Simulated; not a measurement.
# fcc Ag(111) / fcc Au(111) interface: specific resistance

Wanted: 2AR for the fcc Ag(111) / fcc Au(111) interface, at several levels. Experiment: current-perpendicular-to-plane resistances of sputtered multilayers at 4.2 K give 2AR = 0.1 ± 0.01 fΩ m² (J. Bass, CPP magnetoresistance of magnetic multilayers: a critical review, arXiv:1511.07387 (2015), Table 10). Those interfaces are textured, rough and intermixed over some layers.

Main program and level: unnamed code; plane-wave DFT, PBE, PAW files; ballistic transport by layer matching (Landauer), zero bias, in the first sound run; inputs show where later runs differ.

### 1. Starting point

The cell holds 18 atoms: 9 Ag and 9 Au. Cell: a = 2.887 Å, b = 2.887 Å, c = 42.424 Å, α = 90.0°, β = 90.0°, γ = 120.0°. It derives from Ag and Au. Regions: Ag, 9 atoms (9 Ag); Au, 9 atoms (9 Au). The structure's axis is c.

### 2. Transmission: PBE

Both metals share one in-plane lattice, the mean of the two, each at its own atomic volume. The two leads are named in the middle of each metal, so that only one of the cell's two interfaces is crossed. The mesh across the current, 50×50, is finer than the density's, because channels open and close sharply across the zone. Energies from -0.27 to 0.27 eV in steps of 0.036 eV cover the slope of the Fermi function at 300 K, so the program can form a conductance.

Input file input.yaml:

```yaml
crystal:
  lattice:
    - [2.8865689798, 0.0, 0.0]
    - [-1.4432844899, 2.4998420663, 0.0]
    - [0.0, 0.0, 42.4238473207]
  atoms:
    - { symbol: Ag, position: [0.0, 0.0, 0.0235716481] }
    - { symbol: Ag, position: [0.3333333333, 0.6666666667, 0.0792894922] }
    - { symbol: Ag, position: [0.6666666667, 0.3333333333, 0.1350073363] }
    - { symbol: Ag, position: [0.0, 0.0, 0.1907251804] }
    - { symbol: Ag, position: [0.3333333333, 0.6666666667, 0.2464430245] }
    - { symbol: Ag, position: [0.6666666667, 0.3333333333, 0.3021608686] }
    - { symbol: Ag, position: [0.0, 0.0, 0.3578787127] }
    - { symbol: Ag, position: [0.3333333333, 0.6666666667, 0.4135965567] }
    - { symbol: Ag, position: [0.6666666667, 0.3333333333, 0.4693144008] }
    - { symbol: Au, position: [0.0, 0.0, 0.5248699564] }
    - { symbol: Au, position: [0.3333333333, 0.6666666667, 0.5802632234] }
    - { symbol: Au, position: [0.6666666667, 0.3333333333, 0.6356564904] }
    - { symbol: Au, position: [0.0, 0.0, 0.6910497575] }
    - { symbol: Au, position: [0.3333333333, 0.6666666667, 0.7464430245] }
    - { symbol: Au, position: [0.6666666667, 0.3333333333, 0.8018362915] }
    - { symbol: Au, position: [0.0, 0.0, 0.8572295585] }
    - { symbol: Au, position: [0.3333333333, 0.6666666667, 0.9126228255] }
    - { symbol: Au, position: [0.6666666667, 0.3333333333, 0.9680160925] }
kpoints:
  mp_grid: { grid: [15, 15, 1] }
hamiltonian:
  xc: pbe
scf:
  occupations: { method: fermi_dirac, width: 0.1 }
output:
  transmission:
    leads: [[3, 4], [12, 13]]
    kmesh: [50, 50]
    e_range: [-0.27, 0.27]
    de: 0.036
  write_potential: true
  write_density: true
  volumetric_format: npy
  elf: true
```

Started as:

```
dft run input.yaml --threads 8 --pin off --max-ram 15360MiB --backend cpu --events-out ev --progress --plain --runs-dir out
```

Numbers of over 12 decimals in the logs are rounded to 6 here.

The program printed:

```text
Engine: dft, aarch64-unknown-linux-gnu
Pseudopotentials: kind: paw
Pseudopotential: Ag, paw, valence charge 19, recommended cutoff 420 eV (normal), Ag.paw
Pseudopotential: Au, paw, valence charge 19, recommended cutoff 420 eV (normal), Au.paw
Functional definition: PBE
  parameter kappa = 0.804
  parameter beta = 0.066725
  exchange = pbe_x(kappa = kappa, mu = beta*pi^2/3)
  correlation = pbe_c(beta = beta)
Crystal: 18 atoms, lattice volume = 306.129 Å³
Basis set: ecut = 420 eV, 5961 PW (Γ)
Bands: 206, of which v1, the nominal top of the filled ones, is band 171 counted from 1 (170 counted from 0)
Symmetry: 12 space group operations
Space group: P-3m1 (ITA 164), of the structure as read, at distance tolerance 6.7e-5 Å
k-points: 27 of 225
Non-local potential: Ag, projectors of the file, l = 0: 3, l = 1: 2, l = 2: 2, l = 3: 1
Non-local potential: Au, projectors of the file, l = 0: 3, l = 1: 2, l = 2: 2, l = 3: 1
PAW form: soft (Blöchl's): semilocal exchange-correlation on the pseudo side does not see the compensation charge
PAW one-centre angular grid: Ag, 590 points (default); XC on 64 Gauss nodes
PAW one-centre angular grid: Au, 590 points (default); XC on 64 Gauss nodes
Initial density: superposition of atomic densities (neutral atoms: chi_scale 0, normalization atom), corrected by the library's trained network
Initial wavefunctions: pseudopotential atomic-orbital guess
Functional: x = pbe(κ = 0.804, μ = 0.219515), c = pbe(β = 0.066725)
SCF iter   1: F=—  HF=-186658.807517 eV  |F-HF|=—  |Δ(HF+E_count)|=         —  Δρ=3.42e-3  dr2=7.66e0  ethr=1.77e-3  ⟨swp⟩=4.7  Hψ=16661  notcnv=0  defer=404
preconditioner: auto → Kerker (q_TF=auto, 2.779 Å⁻¹)  [metal: Δε(μ)=0.047 eV  Ē_g=11.093 eV  σ=0.100 eV  W_gap=0.12  n_scr=138 (ndim 8)  ℏωp=29.9 eV  f_vac=0.000  D(μ)=5.01/eV (n_scr^D=22)]
SCF iter   2: F=—  HF=-186658.795814 eV  |F-HF|=—  |Δ(HF+E_count)|=   1.17e-2  Δρ=2.08e-3  dr2=4.50e0  ethr=1.77e-3  ⟨swp⟩=1.1  Hψ=6401  notcnv=0  defer=406
SCF iter   3: F=—  HF=-186658.766373 eV  |F-HF|=—  |Δ(HF+E_count)|=   2.94e-2  Δρ=1.05e-3  dr2=7.07e-1  ethr=1.32e-3  ⟨swp⟩=1.0  Hψ=4968  notcnv=0  defer=449
SCF iter   4: F=—  HF=-186658.760224 eV  |F-HF|=—  |Δ(HF+E_count)|=   6.15e-3  Δρ=4.32e-4  dr2=7.98e-3  ethr=2.07e-4  ⟨swp⟩=1.0  Hψ=4968  notcnv=0  defer=471
SCF iter   5: F=—  HF=-186658.760302 eV  |F-HF|=—  |Δ(HF+E_count)|=   7.80e-5  Δρ=1.60e-4  dr2=1.13e-3  ethr=2.33e-6  ⟨swp⟩=1.0  Hψ=5498  notcnv=0  defer=473
SCF iter   6: F=—  HF=-186658.760323 eV  |F-HF|=—  |Δ(HF+E_count)|=   2.15e-5  Δρ=4.35e-5  dr2=2.61e-4  ethr=3.30e-7  ⟨swp⟩=1.0  Hψ=4970  notcnv=0  defer=473
SCF iter   7: F=—  HF=-186658.760334 eV  |F-HF|=—  |Δ(HF+E_count)|=   1.11e-5  Δρ=2.28e-5  dr2=5.45e-5  ethr=7.62e-8  ⟨swp⟩=1.0  Hψ=4970  notcnv=0  defer=473
SCF iter   8: F=—  HF=-186658.760841 eV  |F-HF|=—  |Δ(HF+E_count)|=   5.06e-4  Δρ=1.13e-5  dr2=6.19e-6  ethr=1.59e-8  ⟨swp⟩=1.0  Hψ=5346  notcnv=0  defer=489
SCF iter   9: F=—  HF=-186658.760841 eV  |F-HF|=—  |Δ(HF+E_count)|=   1.59e-7  Δρ=4.53e-6  dr2=5.49e-7  ethr=1.81e-9  ⟨swp⟩=1.0  Hψ=4970  notcnv=0  defer=489
SCF iter  10: F=-186658.760841 eV  HF=-186658.760841 eV  |F-HF|=7.61e-8  |Δ(HF+E_count)|=   7.86e-9  Δρ=2.25e-6  dr2=8.32e-8  ethr=2.92e-11  ⟨swp⟩=9.3  Hψ=20846  notcnv=0
SCF 1 converged in 10 iterations: F = -186658.760841 eV  dr2 = 8.32e-8
  greatest PAW one-centre occupation: 1.000 electrons in one spin orbital (limit 2), on the Ag atom at site 6 (counted from 0), in its partial waves of l = 0
transmission: 704 of 7020 steps passed
transmission: 1410 of 7020 steps passed
[...]
transmission: 7020 of 7020 steps passed
SCF converged after 10 iterations
Free energy (F): -186658.760841 eV
Harris-Foulkes:  -186658.760841 eV  (|F-HF|=7.61e-8)
Internal energy: -186658.601031 eV  (E = F + TS)
E sigma→0 (E₀):  -186658.680936 eV
Entropy (-TS):   -0.159810 eV (-8.878 meV/atom)
Fermi energy:    19.125599 eV
--- Per-component energies (eV) ---
  E_band       = -3950.122103
  E_kinetic    = 10195.386597
  E_local      = -35038.317783  (includes V_loc(G=0)·N_el)
  E_nonlocal   = 1386.672593
  E_hartree    = 15529.162897
  E_xc         = -3720.303631
  E_vxc        = -4597.404631  (∫ρ·V_xc dr)
  E_paw        = -122477.224615  (= ΣΔE_a)
  E_vpaw       = -6954.793551  (= ΣTr[D̂ρ^β])
  E_aug_tail   = 0.016338  (compensation charges beyond the density's cutoff)
  E_ewald      = -52533.993427
  E_smearing   = -0.159810  (= −TS)
  E_closure    = 0.000000  (closes the sum)
  Σ components = -186658.760841   (vs F -186658.760841, Δ=0.00e0)
--- Band table (eV; the first three rows and the last of 27) ---
  k-point 0: bands = [... 167 lower, 16.4036, 16.4036, 16.5348, 16.5374, 16.6658, 16.6658, 16.8951, 16.8951, ... 31 higher]
  k-point 1: bands = [... 167 lower, 16.3130, 16.3428, 16.4147, 16.5232, 16.6750, 16.7933, 16.9045, 17.0601, ... 31 higher]
  k-point 2: bands = [... 167 lower, 16.3237, 16.4394, 16.6972, 16.8072, 16.9283, 16.9984, 17.0861, 17.4409, ... 31 higher]
  k-point 26: bands = [... 167 lower, 21.7619, 22.0672, 22.0672, 22.0871, 22.3040, 22.3040, 22.3046, 22.4952, ... 31 higher]
--- Transmission ---
  basis      : 61 plane waves across, 30 finite elements along
  points     : 234, standing for a mesh of 50 x 50
  filling    : by the input's occupations and mesh, since the crystals that have channels conduct as metals do. If one of these is a semiconductor, that mesh has misplaced its level
  energies   : 16 from -0.270000 to 0.270000 eV about the Fermi level, 0.036000 eV apart; the leads are filled to 0.000000 eV, and channels, transmission and decay are at 0.018000 eV
  crystal 0  : Ag1, at the sites [3, 4], period 2.3638 Å, over 21.27 Å; its Hamiltonian steps by up to 1.2 meV
    offset         : up to 0.0000 Å between an atom of the period and one for which it stands
    filled         : 39.8 meV over the level at which it is neutral
    channels       : 8.124000e-1 a spin
    conductance    : 8.7215e14 S/m² at 300 K; may be off by some 0.0 % by where its bands' edges are placed, 1.8 % from the k-mesh, 0.1 % from the distance to neutral
    slowest decay  : 0.0451 /Å at (0.0600, 0.0200)
  crystal 1  : Au1, at the sites [12, 13], period 2.3500 Å, over 21.15 Å; its Hamiltonian steps by up to 0.5 meV
    offset         : up to 0.0000 Å between an atom of the period and one for which it stands
    filled         : 22.7 meV over the level at which it is neutral
    channels       : 8.148000e-1 a spin
    conductance    : 8.6858e14 S/m² at 300 K; may be off by some 0.0 % by where its bands' edges are placed, 1.4 % from the k-mesh, 0.5 % from the distance to neutral
    slowest decay  : 0.0363 /Å at (0.0800, 0.0000)
  junction   : crystal 0 to crystal 1, 10.94 to 29.79 Å
    transmission   : 7.863033e-1 a spin
    conductance    : 8.3960e14 S/m² at 300 K (8.5242e14 on every other point, 8.3977e14 on every other energy)
    error estimate : 0.0 % from the energy spacing and 0.0 % from band edges of the leads and from resonances (wavevectors taken as independent; lower de), 1.5 % from the k-mesh, 0.0 % from the steps of its leads' Hamiltonians or their offsets (lay more layers), 1.1 % from the distance to neutral
    resistance     : 4.2060e-5 Ω µm² beyond half of each lead's own
```

Elapsed: 56 s, on 8 threads of Arm Neoverse V2, shared host; peak memory 2.8 GiB; 6.7 min of CPU time.

Reading the cycles: dr2 is the Hartree energy of the density residual (eV), the measure of convergence; HF is the Harris–Foulkes estimate of the energy, which meets the free energy F at convergence.

Numbers from this step:

```yaml
free_energy: -186658.7608 eV
energy_at_zero_smearing: -186658.6809 eV
fermi_energy: 19.13 eV
cell_area: 7.216 Å²
step_of_the_lead_s_potential: 1.2 meV
ballistic_conductance_of_the_lead: 8.72e14 S/m²
estimated_errors_of_the_lead_s_conductance: 0, 1.8, 0.1 % (band edges, k-mesh, distance from neutral)
lead_conductance_per_cell: 0.8123 G₀
step_of_the_upper_lead_s_potential: 0.5 meV
ballistic_conductance_of_the_upper_lead: 8.69e14 S/m²
conductance_of_the_junction: 8.40e14 S/m²
junction_conductance_per_cell: 0.7819 G₀
estimated_errors_of_the_junction_s_conductance: 0, 0, 1.5, 0, 1.1 % (energy step, band edges, k-mesh, leads' steps, distance from neutral)
area_resistance_that_the_stack_adds_contact_term_taken_off_spin_by_spin: 0.04206 fΩ m²
```

Per spin. Transmission, zone mean against energy, zero at the Fermi level:

```
energy (eV)  transmission, zone mean
     -0.270                    0.742
     -0.234                    0.746
     -0.198                    0.745
     -0.162                    0.744
     -0.126                    0.754
     -0.090                    0.755
     -0.054                    0.765
     -0.018                    0.785
      0.018                    0.786
      0.054                    0.787
      0.090                    0.786
      0.126                    0.786
      0.162                    0.787
      0.198                    0.783
      0.234                    0.787
      0.270                    0.798
```

Per spin. The open channels, zone mean by energy, zero at the Fermi level:

```
energy (eV)   lead  upper lead
     -0.270  0.774       0.776
     -0.234  0.774       0.779
     -0.198  0.786       0.781
     -0.162  0.803       0.776
     -0.126  0.817       0.781
     -0.090  0.817       0.781
     -0.054  0.812       0.791
     -0.018  0.812        0.81
      0.018  0.812       0.815
      0.054   0.81       0.815
      0.090   0.81       0.815
      0.126   0.81        0.81
      0.162   0.81        0.81
      0.198   0.81        0.81
      0.234  0.829        0.81
      0.270  0.844       0.824
```

Transmission over k1 and k2. At -0.0180 eV from the Fermi level (the log's summary may quote the solved energy on the other side of it).

Ten even steps from '_' (0.000) to '@' (0.997), each cell a mean:
```
%%%%@@@@@@@@@@@@@@@@@@@@@@@@@@%%%%%%======================##
@@@@@@@@@@@@@@@@@@@@@@@@@@@@@@@@@@@@==____________________++
@@@@@@@@@@@@@@@@@@@@@@@@@@@@@@@@@@@@@@##..________________++
@@@@@@@@@@@@@@@@@@@@@@@@@@@@@@@@@@@@@@@@@@::______________++
@@@@@@@@@@@@@@@@@@@@@@@@@@@@@@@@@@@@@@@@@@@@++____________++
@@@@@@@@@@@@@@@@@@@@@@@@@@@@@@@@@@@@@@@@@@@@@@%%..________++
@@@@@@@@@@@@@@@@@@@@@@@@@@@@@@@@@@@@@@@@@@@@@@@@@@--______++
@@@@@@@@@@@@@@@@@@@@@@@@@@@@@@@@@@@@@@@@@@@@@@@@@@@@**____++
@@@@@@@@@@@@@@@@@@@@@@@@@@####%%@@@@@@@@@@@@@@@@@@@@@@%%::**
@@@@@@@@@@@@@@@@@@@@@@@@++______**@@@@@@@@@@@@@@@@@@@@@@%%%%
%%@@@@@@@@@@@@@@@@@@@@@@++________--@@@@@@@@@@@@@@@@@@@@@@%%
%%%%@@@@@@@@@@@@@@@@@@@@@@++________@@@@@@@@@@@@@@@@@@@@@@@@
@@**%%@@@@@@@@@@@@@@@@@@@@@@##::::::@@@@@@@@@@@@@@@@@@@@@@@@
@@....##@@@@@@@@@@@@@@@@@@@@@@@@@@@@@@@@@@@@@@@@@@@@@@@@@@@@
@@..____++@@@@@@@@@@@@@@@@@@@@@@@@@@@@@@@@@@@@@@@@@@@@@@@@@@
@@..______::%%@@@@@@@@@@@@@@@@@@@@@@@@@@@@@@@@@@@@@@@@@@@@@@
@@..________..**@@@@@@@@@@@@@@@@@@@@@@@@@@@@@@@@@@@@@@@@@@@@
@@..____________==@@@@@@@@@@@@@@@@@@@@@@@@@@@@@@@@@@@@@@@@@@
@@..______________::%%@@@@@@@@@@@@@@@@@@@@@@@@@@@@@@@@@@@@@@
@@..__________________**@@@@@@@@@@@@@@@@@@@@@@@@@@@@@@@@@@@@
%%--____________________==%%@@@@@@@@@@@@@@@@@@@@@@@@@@@@@@@@
%%%%##%%%%%%%%%%%%%%%%%%%%%%%%%%%%@@@@@@@@@@@@@@@@@@@@@@%%%%
```
Columns: k1 (b1) from -0.5 to 0.48; rows upwards: k2 (b2) from -0.5 to 0.48.

Open channels over k1 and k2. At -0.0180 eV from the Fermi level (the log's summary may quote the solved energy on the other side of it).

Ten even steps from '_' (0.00) to '@' (1.00), each cell a mean:
```
@@@@@@@@@@@@@@@@@@@@@@@@@@@@@@@@@@@@====================++@@
@@@@@@@@@@@@@@@@@@@@@@@@@@@@@@@@@@@@++____________________++
@@@@@@@@@@@@@@@@@@@@@@@@@@@@@@@@@@@@@@##..________________++
@@@@@@@@@@@@@@@@@@@@@@@@@@@@@@@@@@@@@@@@@@--______________++
@@@@@@@@@@@@@@@@@@@@@@@@@@@@@@@@@@@@@@@@@@@@++____________++
@@@@@@@@@@@@@@@@@@@@@@@@@@@@@@@@@@@@@@@@@@@@@@%%..________++
@@@@@@@@@@@@@@@@@@@@@@@@@@@@@@@@@@@@@@@@@@@@@@@@@@==______++
@@@@@@@@@@@@@@@@@@@@@@@@@@@@@@@@@@@@@@@@@@@@@@@@@@@@**____++
@@@@@@@@@@@@@@@@@@@@@@@@@@%%##@@@@@@@@@@@@@@@@@@@@@@@@%%::**
@@@@@@@@@@@@@@@@@@@@@@@@**____::**@@@@@@@@@@@@@@@@@@@@@@@@@@
@@@@@@@@@@@@@@@@@@@@@@@@##________**@@@@@@@@@@@@@@@@@@@@@@@@
@@@@@@@@@@@@@@@@@@@@@@@@@@++________@@@@@@@@@@@@@@@@@@@@@@@@
@@%%@@@@@@@@@@@@@@@@@@@@@@@@%%++::++@@@@@@@@@@@@@@@@@@@@@@@@
@@....##@@@@@@@@@@@@@@@@@@@@@@@@@@@@@@@@@@@@@@@@@@@@@@@@@@@@
@@..____++@@@@@@@@@@@@@@@@@@@@@@@@@@@@@@@@@@@@@@@@@@@@@@@@@@
@@..______::@@@@@@@@@@@@@@@@@@@@@@@@@@@@@@@@@@@@@@@@@@@@@@@@
@@..________..**@@@@@@@@@@@@@@@@@@@@@@@@@@@@@@@@@@@@@@@@@@@@
@@..____________==@@@@@@@@@@@@@@@@@@@@@@@@@@@@@@@@@@@@@@@@@@
@@..______________::%%@@@@@@@@@@@@@@@@@@@@@@@@@@@@@@@@@@@@@@
@@..__________________**@@@@@@@@@@@@@@@@@@@@@@@@@@@@@@@@@@@@
@@--____________________++@@@@@@@@@@@@@@@@@@@@@@@@@@@@@@@@@@
@@@@%%%%%%%%%%%%%%%%%%%%@@@@@@@@@@@@@@@@@@@@@@@@@@@@@@@@@@@@
```
Columns: k1 (b1) from -0.5 to 0.48; rows upwards: k2 (b2) from -0.5 to 0.48.

Electrostatic potential energy in the ca plane at fractional y = 0.000, with atoms of Ag and Au within 0.2 Å of it. With pseudopotentials it is smooth inside the atoms' cores, unlike the true potential.

Values in eV, 5 rows by 16 columns, each cell a mean:
```
 20   4 -16  15  20  21  20  20  -1 -26  12  19  21  20  20  -1
 14  17   9  19  11  18  14  14  16   5  18   8  17  12  12  16
 10  20  19  19   4  15   9   9  20  18  19  -1  14   6   6  20
 17  13   0  18  15  19  17  17  11  -8  17  13  19  16  16  11
 21   1 -20  14  20  22  21  20  -4 -27  10  20  22  21  20  -5
```
Columns run along c (16.0 Å, from fractional 0.31 to 0.69 of the cell; values clipped at the 3rd and 97th percentile), rows up along a (2.9 Å). Atoms in or near the plane, at fractional coordinates: Ag at (0.36, 0.00), Au at (0.52, 0.00).

ELF in the ca plane at fractional y = 0.000, with atoms of Ag and Au within 0.2 Å of it. It is the smooth field of the valence electrons, not physical close to the nuclei.

Ten even steps from '0' (0.11) to '9' (0.83), each cell a mean:
```
01014786311100000000012467752111100001111136
10002454200010000001001355531111110011211124
21001121000122100122100123211123321112331112
31000000001233100133200111110134431123432101
21000110000232100123200112111123321123432111
11001342100111000011101234421112211012221113
00013675310000000000012356642111110001111135
11115897411110000000112468752111100000111136
```
Columns run along c (16.0 Å, from fractional 0.31 to 0.69 of the cell), rows up along a (2.9 Å). Atoms in or near the plane, at fractional coordinates: Ag at (0.36, 0.00), Au at (0.52, 0.00).

Valence density in the ca plane at fractional y = 0.000, with atoms of Ag and Au within 0.2 Å of it. It is the smooth field of the valence electrons, not physical close to the nuclei.

Ten steps, logarithmic in the rise over the least value, from '0' (0 e/Å³) to '9' (19 e/Å³), each cell a mean:
```
00026898510000000000002578863101100000110147
11013675310111000011101357642112210011211125
32101232101233100133210123321123321113332112
42100110001344211234310011110134432124442101
32101121001243211234210112211124431123432111
21012454201122100122111245531112221012321124
10025787410011000011001478752111110001111136
00026998520000000000002589863100000000000147
```
Columns run along c (16.0 Å, from fractional 0.31 to 0.69 of the cell), rows up along a (2.9 Å). Atoms in or near the plane, at fractional coordinates: Ag at (0.36, 0.00), Au at (0.52, 0.00).

The larger of the two leads' potential steps is 1.2 meV from period to period, small in itself. The program estimates the junction's conductance to 1.5 % from the k-mesh, 1.1 % from the leads' distance from neutral and 0 % from their steps.

### 3. Resistance: PBE

This step: plane-wave DFT, PBE, PAW files; ballistic transport by layer matching (Landauer), zero bias; specific resistance of one interface, 1/T less the mean of the leads' 1/N.

This step gave:

| Property | Result |
| --- | --- |
| area resistance | 0.04290 fΩ m² |
| T over the leads' mean channel count | 0.9640 |
| twice the interface resistance (2AR, or 2AR* for magnets) | 0.08579 fΩ m² |

Twice the interface resistance is 0.0858 fΩ m² here, against 0.1 measured.

By hand, with T and the leads' channels N averaged over the energies near the Fermi level: RA = A (h/2e²)(1/T − ½[1/N₁ + 1/N₂]) = 7.216×10⁻²⁰ m² × 12 906 Ω × (1/0.7806 − ½[1/0.8118 + 1/0.8076]) = 0.0429 fΩ m².

(Part 1 of 2 ends here.)

[Logs are printed without paths, hosts, clocks, repeated set-up lines and the standing remarks that a program may print on its own settings, such as how far it seeks lower states.]

[Hosts, paths, dates, database ids (printed as entryN), source tags and the programs' standing remarks are cut or masked in the printed files.]
